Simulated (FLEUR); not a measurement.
# PrCd: parallel and opposed starts

Aim: find out whether PrCd carries moments, and which collinear order costs least.

Method: LDA (VWN) with U = 7.5 eV on Pr f; all-electron FLAPW, Dirac cores, scalar-relativistic bands, in FLEUR MaX-R8.1.

## 1. The structure

Symmetry: Pm-3m, No. 221, cubic system. Conventional cell: a = 3.820 Å, b = 3.820 Å, c = 3.820 Å, α = 90.00°, β = 90.00°, γ = 90.00°. Nearest to Pr lie 8 Cd at 3.31 Å. Nearest to Cd lie 8 Pr at 3.31 Å. Farther neighbours are not listed.

## 2. Order 1, typed as ferro +

The parallel start comes first: it shows whether parallel moments hold. The U counters the self-interaction that shrinks the moments of a localised shell.

The file n_mmp_mat seeds the f occupations with whole cubic orbitals by Hund's first rule, so that the U acts from the first pass. inpgen writes inp.xml from crystal.txt; cutoffs, mixing, functional, smearing and local orbitals are then set in the file. The k list default-1 (kpts.xml, not shown) is a Γ-centred 6×6×6 mesh; where the ranks do not divide the number of points, some are split in two of half the weight.

inp.xml reads:

```
<?xml version="1.0" encoding="UTF-8" standalone="no"?>
<fleurInput fleurInputVersion="0.39">
   <comment>
      PrCd
   </comment>
   <calculationSetup>
      <cutoffs Kmax="3.6" Gmax="10.8" GmaxXC="10.8" numbands="0"/>
      <scfLoop itmax="130" minDistance="0.0001" maxIterBroyd="15" imix="Anderson" alpha="0.05" precondParam="0.0" spinf="2.0" sdNocoIR="T"/>
      <coreElectrons ctail="T" frcor="F" kcrel="0" coretail_lmax="0"/>
      <xcFunctional name="vwn" relativisticCorrections="F"/>
      <magnetism jspins="2"/>
      <soc l_soc="F" theta="0.0" phi="0.0" spav="F"/>
      <expertModes spex="0" secvar="F"/>
      <geometryOptimization l_f="F" forcealpha="1.0" forcemix="BFGS" epsdisp="0.00001" epsforce="0.00001"/>
      <ldaU l_linMix="F" mixParam="0.05" spinf="1.0"/>
   </calculationSetup>
   <cell>
      <bzIntegration valenceElectrons="31.0" mode="hist" fermiSmearingEnergy="0.00183747">
         <kPointListSelection listName="default-1"/>
         <xi:include xmlns:xi="http://www.w3.org/2001/XInclude" href="kpts.xml"> </xi:include>
      </bzIntegration>
      <xi:include xmlns:xi="http://www.w3.org/2001/XInclude" href="sym.xml"> </xi:include>
      <bulkLattice scale="1.0">
         <bravaisMatrix>
            <row-1>    7.2187537959719990     0.0000000000000000     0.0000000000000000</row-1>
            <row-2>    0.0000000000000000     7.2187537959719990     0.0000000000000000</row-2>
            <row-3>    0.0000000000000000     0.0000000000000000     7.2187537959719990</row-3>
         </bravaisMatrix>
      </bulkLattice>
   </cell>
   <atomSpecies>
      <species name="Praseodymi2.001" element="Pr" atomicNumber="59">
         <mtSphere radius="2.8" gridPoints="925" logIncrement="0.014"/>
         <atomicCutoffs lmax="10" lnonsphr="8"/>
         <electronConfig flipSpins="F">
            <coreConfig>(1s1/2) (2s1/2) (2p1/2) (2p3/2) (3s1/2) (3p1/2) (3p3/2) (4s1/2) (3d3/2) (3d5/2) (4p1/2) (4p3/2) (4d3/2) (4d5/2)</coreConfig>
            <valenceConfig>(5s1/2) (5p1/2) (5p3/2) (6s1/2) (4f5/2) (4f7/2)</valenceConfig>
            <stateOccupation state="(4f5/2)" spinUp="0.7862142857143" spinDown="0.4995"/>
            <stateOccupation state="(4f7/2)" spinUp="1.7142857142857" spinDown="0.0"/>
         </electronConfig>
         <energyParameters s="6" p="6" d="5" f="4"/>
         <ldaU l="3" U="7.5" J="0.0" l_amf="F"/>
         <lo type="SCLO" l="0" n="5" eDeriv="0"/>
         <lo type="SCLO" l="1" n="5" eDeriv="0"/>
      </species>
      <species name="Cadmium (Cd)" element="Cd" atomicNumber="48">
         <mtSphere radius="2.8" gridPoints="925" logIncrement="0.014"/>
         <atomicCutoffs lmax="10" lnonsphr="8"/>
         <electronConfig flipSpins="F">
            <coreConfig>(1s1/2) (2s1/2) (2p1/2) (2p3/2) (3s1/2) (3p1/2) (3p3/2) (4s1/2) (3d3/2) (3d5/2)</coreConfig>
            <valenceConfig>(4p1/2) (4p3/2) (5s1/2) (4d3/2) (4d5/2)</valenceConfig>
         </electronConfig>
         <energyParameters s="5" p="5" d="4" f="4"/>
         <lo type="SCLO" l="1" n="4" eDeriv="0"/>
      </species>
   </atomSpecies>
   <atomGroups>
      <atomGroup species="Praseodymi2.001">
         <relPos label="                   1">1.000/2.000 1.000/2.000 1.000/2.000</relPos>
         <force calculate="T" relaxXYZ="TTT"/>
      </atomGroup>
      <atomGroup species="Cadmium (Cd)">
         <relPos label="                   2">.0000000000 .0000000000 .0000000000</relPos>
         <force calculate="T" relaxXYZ="TTT"/>
      </atomGroup>
   </atomGroups>
   <output dos="F" band="F" slice="F">
      <bandDOS minEnergy="-.5*Htr" maxEnergy="0.5*Htr" sigma="0.015" storeEVData="T"/>
      <plotting iplot="0" polar="F">
         <plot TwoD="T" vec1="  1.0  0.0  0.0" vec2="  0.0  1.0  0.0" vec3="  0.0  0.0  1.0" zero="  0.0  0.0  0.0" file="plot"/>
      </plotting>
      <moessbauerParams electricFieldGradient="F" isomerShift="F" coreHyperfine="F" valenceHyperfine="F"/>
   </output>
</fleurInput>
```

crystal.txt reads:

```
PrCd
&input film=F cartesian=F /
3.82000000000  0.00000000000  0.00000000000
0.00000000000  3.82000000000  0.00000000000
0.00000000000  0.00000000000  3.82000000000
1.8897261246
1.0 1.0 1.0

2
59 0.50000000000  0.50000000000  0.50000000000 : 2.001
48 0.00000000000  0.00000000000  0.00000000000

&kpt div1=6 div2=6 div3=6 gamma=T /
```

On the command line:

```console
$ OMP_NUM_THREADS=1 inpgen -f crystal.txt > inpgen.log  # inp.xml is then edited as shown
$ OMP_NUM_THREADS=1 mpirun -n 2 fleur_MPI > fleur.log
```

The log of the run:

```text
Welcome to FLEUR        (www.flapw.de)
      MaX-Release 8.1          (www.max-centre.eu)

 ========== k-point set info ==========
 Selected k-point list: default-1
 k-point list type: mesh
 6 x 6 x 6
 Number of k points: 20

 ------------Calculation Setup---------------------------
 Number of MPI-tasks      :            2
 Number of PE/node        :            2
 Number of OMP-threads    :            1
 k-points in parallel     :            2
 pe's per k-point         :            1
 No of k-point loops      :           10
 Eigenvalue solver        :       lapack
 Number of basis functions:          320
 Approximate size of matrices (H+S) per k-point:         0.002 GB
 --------------------------------------------------------
 Iteration:     1   Distance:      22.31749579 me/bohr^3
 Iteration:     2   Distance:      20.14571881 me/bohr^3
 Iteration:     3   Distance:      12.70199784 me/bohr^3
 Iteration:     4   Distance:      59.99829376 me/bohr^3
 Iteration:     5   Distance:      58.28886582 me/bohr^3
 Invalid elements in DFT+U matrix after mixing:
 Reset of history
 Iteration:     6   Distance:      56.85705404 me/bohr^3
 Iteration:     7   Distance:      10.00451943 me/bohr^3
 Iteration:     8   Distance:       3.56166268 me/bohr^3
 Iteration:     9   Distance:       3.47348470 me/bohr^3
 Iteration:    10   Distance:       3.66851806 me/bohr^3
 Iteration:    11   Distance:       3.17909972 me/bohr^3
 Iteration:    12   Distance:       0.87470056 me/bohr^3
 Iteration:    13   Distance:       2.85742353 me/bohr^3
 Iteration:    14   Distance:       2.44681215 me/bohr^3
 Iteration:    15   Distance:       2.47175477 me/bohr^3
 Iteration:    16   Distance:       0.64001339 me/bohr^3
 Iteration:    17   Distance:       0.33519281 me/bohr^3
 Iteration:    18   Distance:       0.01384407 me/bohr^3
 Iteration:    19   Distance:       0.01665134 me/bohr^3
 Iteration:    20   Distance:       0.01512935 me/bohr^3
 Iteration:    21   Distance:       0.01490019 me/bohr^3
 Iteration:    22   Distance:       0.00713939 me/bohr^3
 Iteration:    23   Distance:       0.00639850 me/bohr^3
 Iteration:    24   Distance:       0.00216625 me/bohr^3
 Iteration:    25   Distance:       0.00081003 me/bohr^3
 Iteration:    26   Distance:       0.00084869 me/bohr^3
 Iteration:    27   Distance:       0.00030043 me/bohr^3
 Iteration:    28   Distance:       0.00011531 me/bohr^3
 Iteration:    29   Distance:       0.00005619 me/bohr^3

 ********************************************************************
 Run finished successfully
 Stop message:
   all done
 ********************************************************************

--- out.xml (last complete iteration) ---
<iteration numberForCurrentRun="   29" overallNumber="   29">
         [... left out ...]
         <bandgap value="0.0044901703" units="eV"/>
         <sumValenceSingleParticleEnergies value="-15.1165291389" units="Htr"/>
         <FermiEnergy value="0.3017016465" units="Htr"/>
         <valenceDensity>
            <mtCharges spin="1">
               <mtCharge atomType="1" total="6.4247419" s="1.0542957" p="2.8821047" d="0.4822508" f="2.0050266"/>
               <mtCharge atomType="2" total="8.5970462" s="0.4352365" p="3.2881534" d="4.8667741" f="0.0052170"/>
            </mtCharges>
            <mtCharges spin="2">
               <mtCharge atomType="1" total="4.2966223" s="1.0530912" p="2.8669625" d="0.3598828" f="0.0156795"/>
               <mtCharge atomType="2" total="8.5843570" s="0.4466532" p="3.2757658" d="4.8573106" f="0.0033837"/>
            </mtCharges>
            <spinDependentCharge spin="1" total="16.6522804" interstitial="1.6304923" mtSpheres="15.0217881"/>
            <spinDependentCharge spin="2" total="14.3477196" interstitial="1.4667403" mtSpheres="12.8809793"/>
            <totalCharge value="31.0000000000"/>
         </valenceDensity>
         [... left out ...]
         <allElectronCharges>
            <spinDependentCharge spin="1" total="54.6522804" interstitial="1.6305763" mtSpheres="53.0217041"/>
            <spinDependentCharge spin="2" total="52.3477196" interstitial="1.4668264" mtSpheres="50.8808932"/>
            <totalCharge value="106.9999999766"/>
         </allElectronCharges>
         <magneticMomentsInMTSpheres units="muBohr">
            <globalMagMoment atomType="1" vec="0.00000   0.00000   2.12812"/>
            <localMagMoment atomType="1" vec="0.00000   0.00000   2.12812"/>
            <globalMagMoment atomType="2" vec="0.00000   0.00000   0.01269"/>
            <localMagMoment atomType="2" vec="0.00000   0.00000   0.01269"/>
         </magneticMomentsInMTSpheres>
         <moessbauerParams unitsHFF="kG" unitsIS="e/bohr^3" unitsEFG="Htr/bohr^2">
         </moessbauerParams>
         <totalEnergy value="   -14827.0123413981" units="Htr">
            <sumOfEigenvalues value="    -9053.9414231852">
               <coreElectrons value="-9038.8248940463"/>
               <valenceElectrons value="-15.1165291389"/>
            </sumOfEigenvalues>
            <densityCoulombPotentialIntegral value="-24369.4004606500"/>
            <densityEffectivePotentialIntegral value="-24846.2839445862"/>
            <chargeDenXCDenIntegral value="-359.5403621298"/>
            <FockExchangeEnergyValence value="0.0000000000"/>
            <FockExchangeEnergyCore value="0.0000000000"/>
            <atomTypeDependentContributions atomType="1">
               <electronNucleiInteractionDifferentMTs value="11250.1833892545"/>
               <MadelungTerm value="-30.6754258677"/>
            </atomTypeDependentContributions>
            <atomTypeDependentContributions atomType="2">
               <electronNucleiInteractionDifferentMTs value="6779.2097264103"/>
               <MadelungTerm value="-15.2262738194"/>
            </atomTypeDependentContributions>
            <dftUCorrection value="-0.1805450075"/>
            <tkbTimesEntropy value="0.0026326319"/>
            <freeEnergy value="-14827.0149740300"/>
            <extrapolationTo0K value="-14827.0136577140"/>
         </totalEnergy>
         <ldaUDensityMatrix>
            <densityMatrixFor spin="1" atomType="1" uIndex="1" l="3" U="7.50000000" J="0.00000000">
               (+0.12827,+0.00000) (+0.00000,+0.00000) (+0.00000,+0.00000) (+0.00000,+0.00000) (-0.16343,+0.00000) (+0.00000,+0.00000) (+0.00000,+0.00000)
               (+0.00000,+0.00000) (+0.66074,+0.00000) (+0.00000,+0.00000) (+0.00000,+0.00000) (+0.00000,+0.00000) (-0.32148,+0.00000) (+0.00000,+0.00000)
               (+0.00000,+0.00000) (+0.00000,+0.00000) (+0.21266,+0.00000) (+0.00000,+0.00000) (+0.00000,+0.00000) (+0.00000,+0.00000) (-0.16343,+0.00000)
               (+0.00000,+0.00000) (+0.00000,+0.00000) (+0.00000,+0.00000) (+0.00167,+0.00000) (+0.00000,+0.00000) (+0.00000,+0.00000) (+0.00000,+0.00000)
               (-0.16343,+0.00000) (+0.00000,+0.00000) (+0.00000,+0.00000) (+0.00000,+0.00000) (+0.21266,+0.00000) (+0.00000,+0.00000) (+0.00000,+0.00000)
               (+0.00000,+0.00000) (-0.32148,+0.00000) (+0.00000,+0.00000) (+0.00000,+0.00000) (+0.00000,+0.00000) (+0.66074,+0.00000) (+0.00000,+0.00000)
               (+0.00000,+0.00000) (+0.00000,+0.00000) (-0.16343,+0.00000) (+0.00000,+0.00000) (+0.00000,+0.00000) (+0.00000,+0.00000) (+0.12827,+0.00000)
            </densityMatrixFor>
            <densityMatrixFor spin="2" atomType="1" uIndex="1" l="3" U="7.50000000" J="0.00000000">
               (+0.00204,+0.00000) (+0.00000,+0.00000) (+0.00000,+0.00000) (+0.00000,+0.00000) (-0.00075,+0.00000) (+0.00000,+0.00000) (+0.00000,+0.00000)
               (+0.00000,+0.00000) (+0.00265,+0.00000) (+0.00000,+0.00000) (+0.00000,+0.00000) (+0.00000,+0.00000) (+0.00036,+0.00000) (+0.00000,+0.00000)
               (+0.00000,+0.00000) (+0.00000,+0.00000) (+0.00242,+0.00000) (+0.00000,+0.00000) (+0.00000,+0.00000) (+0.00000,+0.00000) (-0.00075,+0.00000)
               (+0.00000,+0.00000) (+0.00000,+0.00000) (+0.00000,+0.00000) (+0.00145,+0.00000) (+0.00000,+0.00000) (+0.00000,+0.00000) (+0.00000,+0.00000)
               (-0.00075,+0.00000) (+0.00000,+0.00000) (+0.00000,+0.00000) (+0.00000,+0.00000) (+0.00242,+0.00000) (+0.00000,+0.00000) (+0.00000,+0.00000)
               (+0.00000,+0.00000) (+0.00036,+0.00000) (+0.00000,+0.00000) (+0.00000,+0.00000) (+0.00000,+0.00000) (+0.00265,+0.00000) (+0.00000,+0.00000)
               (+0.00000,+0.00000) (+0.00000,+0.00000) (-0.00075,+0.00000) (+0.00000,+0.00000) (+0.00000,+0.00000) (+0.00000,+0.00000) (+0.00204,+0.00000)
            </densityMatrixFor>
         </ldaUDensityMatrix>
         <ldaUDensityMatrixConvergence>
            <distance spin="1" distance="0.000005"/>
            <distance spin="2" distance="0.000000"/>
         </ldaUDensityMatrixConvergence>
         <densityConvergence units="me/bohr^3">
            <chargeDensity spin="1" distance="0.0000527328"/>
            <chargeDensity spin="2" distance="0.0000086544"/>
            <overallChargeDensity distance="0.0000505386"/>
            <spinDensity distance="0.0000561885"/>
         </densityConvergence>
      </iteration>
```

Elapsed: 25 s, on 2 MPI ranks of Arm Neoverse V2, shared host; peak memory 0.12 GiB; 51 s of CPU time.

Numbers from this step:

```
free energy                                                       : -403463.6313 eV
program's band gap on this mesh (in a metal only a level spacing) : 0.004490 eV
magnetization                                                     : 2.305 μB
final state                                                       : ferromagnetic
largest moment                                                    : 2.128 μB
```

After 29 cycles the largest moment stands at 2.13 μB.

[end of part 1 of 2]

[Logs and program files are shortened in this print: banners, set-up blocks, solver, clock and traceback lines can be left out without a mark of their own.]

[Logs are printed without paths, hosts, clocks, repeated set-up lines and the standing remarks that a program may print on its own settings, such as how far it seeks lower states.]

[Hosts, paths, dates, database ids (printed as entryN), source tags and the programs' standing remarks are cut or masked in the printed files.]

[Where a cell is said to come from a database of computed structures, the database is the Materials Project.]
